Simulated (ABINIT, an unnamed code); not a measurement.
# How the form of the self-energy moves the gap of TlSe (I4/mcm), part 2 of 2

Aim: compare treatments of exchange, screening and correlation for the gap of TlSe (I4/mcm).

ABINIT 10.8.3; LDA and many-body steps on it, plane waves. Known limits of the many-body steps: not at the basis limit; model gap, bands may invert with spin-orbit coupling; no spin-orbit coupling; coarse k mesh.

So far. Step 4 (G0W0, Godby-Needs plasmon pole): The gap on the mesh goes from 0.45 eV to 0.79 eV, a correction of +0.34 eV. Step 5 (G0W0, von der Linden-Horsch plasmon pole): Against G0W0 in ABINIT (2×2×2 mesh, 236 bands, screening to 141.5 eV, Godby-Needs plasmon pole), the gap moves by −0.036 eV.

### 6. G0W0, Engel-Farid plasmon pole

Level of this step: G0W0 on LDA, plane waves, norm-conserving pseudopotentials (ABINIT).

Input file run.abi:

```
acell 3*1.0 Angstrom
rprim 
  -4.010000000000 4.010000000000 3.485500000000
  4.010000000000 -4.010000000000 3.485500000000
  4.010000000000 4.010000000000 -3.485500000000
ntypat 2
znucl 81 34
natom 8
typat 1 1 1 1 2 2 2 2
xred 
  0.250000000000 0.250000000000 0.000000000000
  0.750000000000 0.750000000000 0.000000000000
  0.750000000000 0.250000000000 0.500000000000
  0.250000000000 0.750000000000 0.500000000000
  0.678400000000 0.178400000000 0.856800000000
  0.178400000000 0.321600000000 0.500000000000
  0.321600000000 0.821600000000 0.143200000000
  0.821600000000 0.678400000000 0.500000000000
pp_dirpath "pseudos"
pseudos "Tl.upf, Se.upf"
ecut 48
ngkpt 2 2 2
nshiftk 1
shiftk 0 0 0
kptopt 1
chksymbreak 0
istwfk *1
occopt 1
irdwfk 1
optdriver 4
nband 236
gwcalctyp 0
ecutsigx 48
symsigma 1
nkptgw 2
kptgw 
  0.5000000000 0.5000000000 0.5000000000
  0.0000000000 0.0000000000 0.0000000000
bdgw 
  89 92
  89 92
ecuteps 5.2
irdscr 1
ppmodel 4
indata_prefix "in"
outdata_prefix "out"
tmpdata_prefix "tmp"
```

On the command line:

```bash
> OMP_NUM_THREADS=1 mpirun -n 16 abinit run.abi > log
```

Numbers of over 12 decimals in the logs are rounded to 6 here.

Output:

```text
.Version 10.8.3 of ABINIT. v10.8.2 released Aug 2026.

 Symmetries : space group I4/m c m (#140); Bravais tI (body-center tetrag.)
[... echo of the input left out ...]
== DATASET  1 ==================================================================
-   mpi_nproc: 16, omp_nthreads: 1 (-1 if OMP is not activated)

--- !DatasetInfo
iteration_state: {dtset: 1, }
dimensions: {natom: 8, nkpt: 4, mband: 236, nsppol: 1, nspinor: 1, nspden: 1, mpw: 24073, }
cutoff_energies: {ecut:  48.0, pawecutdg:  -1.0, }
[...]
Band     E0 <VxcDFT>   SigX SigC(E0)      Z dSigC/dE  Sig(E)    E-E0       E
[...]
91   7.350 -14.219 -10.446  -2.425   0.811  -0.233 -13.126   1.093   8.443
       92   8.023 -15.212 -10.948  -2.652   0.801  -0.248 -13.920   1.292   9.315

== END DATASET(S) ==============================================================
================================================================================

 -outvars: echo values of variables after computation  --------
           etotal      0.0000000000E+00
            nband         236
             nkpt           4
          spgroup         140
 [... the other variables as echoed above ...]

 Calculation completed.
```

Numbers from this step:

```yaml
g0w0_gap_on_the_points_computed: 0.8280 eV
starting_gap_on_the_mesh: 0.4476 eV
k_of_the_valence_top: 0.5, 0.5, 0.5
k_of_the_conduction_bottom: 0.5, 0.5, 0.5
least_direct_g0w0_gap_on_the_computed_points: 0.8280 eV
```

Against G0W0 in ABINIT (2×2×2 mesh, 236 bands, screening to 141.5 eV, Godby-Needs plasmon pole), the gap moves by +0.040 eV.

### 7. One-shot Hartree-Fock

This step: one-shot Hartree-Fock on LDA, plane waves, norm-conserving pseudopotentials.

Edit run.abi of step 6 so:

```diff
@@ -30,4 +30,4 @@
 optdriver 4
-nband 236
-gwcalctyp 0
+nband 94
+gwcalctyp 5
 ecutsigx 48
@@ -41,5 +41,4 @@
   89 92
-ecuteps 5.2
-irdscr 1
-ppmodel 4
+ixc_sigma 40
+fftgw 31
 indata_prefix "in"
```

Output:

```text
.Version 10.8.3 of ABINIT. v10.8.2 released Aug 2026.

 Symmetries : space group I4/m c m (#140); Bravais tI (body-center tetrag.)
[... echo of the input left out ...]
== DATASET  1 ==================================================================
-   mpi_nproc: 16, omp_nthreads: 1 (-1 if OMP is not activated)

--- !DatasetInfo
iteration_state: {dtset: 1, }
dimensions: {natom: 8, nkpt: 4, mband: 94, nsppol: 1, nspinor: 1, nspden: 1, mpw: 24073, }
cutoff_energies: {ecut:  48.0, pawecutdg:  -1.0, }
[...]
Band     E0 <VxcDFT>   SigX SigC(E0)      Z dSigC/dE  Sig(E)    E-E0       E
[...]
91   7.350 -14.219 -10.446   0.000   1.000   0.000 -10.446   3.773  11.123
       92   8.023 -15.212 -10.948   0.000   1.000   0.000 -10.948   4.264  12.287

== END DATASET(S) ==============================================================
================================================================================

 -outvars: echo values of variables after computation  --------
           etotal      0.0000000000E+00
            nband          94
             nkpt           4
          spgroup         140
 [... the other variables as echoed above ...]

 Calculation completed.
```

This step gave:

```
quasiparticle gap on the points computed              : 5.285 eV
starting gap on the mesh                              : 0.4476 eV
k of the valence top                                  : 0.5, 0.5, 0.5
k of the conduction bottom                            : 0.5, 0.5, 0.5
least direct quasiparticle gap on the computed points : 5.285 eV
```

Against G0W0 in ABINIT (2×2×2 mesh, 236 bands, screening to 141.5 eV, Godby-Needs plasmon pole), the gap moves by +4.497 eV.

### 8. The runs together

```tsv
run	mesh	bands	screening cutoff (eV)	DFT gap (eV)	gap on the mesh (eV)	direct (eV)	ε∞ used
G0W0, Godby-Needs plasmon pole	2×2×2	236	141.5	0.448	0.788	0.788	11.06
G0W0, von der Linden-Horsch plasmon pole	2×2×2	236	141.5	0.448	0.752	0.752	11.06
G0W0, Engel-Farid plasmon pole	2×2×2	236	141.5	0.448	0.828	0.828	11.06
one-shot Hartree-Fock	2×2×2	-	-	0.448	5.285	5.285	-
```

### 9. Results

```
G0W0, Godby-Needs plasmon pole           : 0.788 eV
G0W0, von der Linden-Horsch plasmon pole : 0.752 eV
G0W0, Engel-Farid plasmon pole           : 0.828 eV
one-shot Hartree-Fock                    : 5.285 eV
known limits                             : not at the basis limit; model gap, bands may invert with spin-orbit coupling; no spin-orbit coupling; coarse k mesh
```

**Reading.** G0W0, von der Linden-Horsch plasmon pole: −0.036 eV against G0W0, Godby-Needs plasmon pole. G0W0, Engel-Farid plasmon pole: +0.040 eV against G0W0, Godby-Needs plasmon pole. One-shot Hartree-Fock: +4.497 eV against G0W0, Godby-Needs plasmon pole. Bare exchange alone opens the gap to 5.29 eV; against G0W0, correlation takes back 4.50 eV. Bands and cutoff are finite, so the gap is not at the basis limit. The miss can reach some tenths of an eV and take either sign; the mesh is an error of its own. In the G0W0 runs levels were corrected at 2 k points alone, so a gap called «on the mesh» is the least over those, and an edge elsewhere would be missed. A denser mesh or path gives a starting gap of 0.39 eV: the GW mesh misses a band edge, so its gaps are not the fundamental one. The 2×2×2 mesh is coarse for this cell, which bears on the long-range parts of exchange and screening. Where an edge is built on 6p states of lead, bismuth or thallium, scalar-relativistic gaps usually stand too wide, by a few tenths to over one eV. With atoms this heavy and so narrow a gap, spin-orbit coupling can invert the bands. These scalar-relativistic gaps are then model values, not to be set against experiment, and a spin-orbit change taken from DFT can't simply be added.

[Paths, hosts, dates, memory and timing lines, banners, echoed tables and standing remarks are left out of the program output.]

[Logs are printed without paths, hosts, clocks, repeated set-up lines and the standing remarks that a program may print on its own settings, such as how far it seeks lower states.]

[Runs of the session that timed out or met a known fault of the program may be left out.]

[Hosts, paths, dates, database ids (printed as entryN), source tags and the programs' standing remarks are cut or masked in the printed files.]

[G0W0 gaps are taken among the corrected bands and points alone; a level outside them can change the order at an edge.]

[Where the unnamed code stands beside ABINIT at settings called matched, ABINIT's density can come from a denser mesh and the files from another edition; pairs whose starting gaps differed by over 0.03 eV were left out, so agreement reads better than it is.]
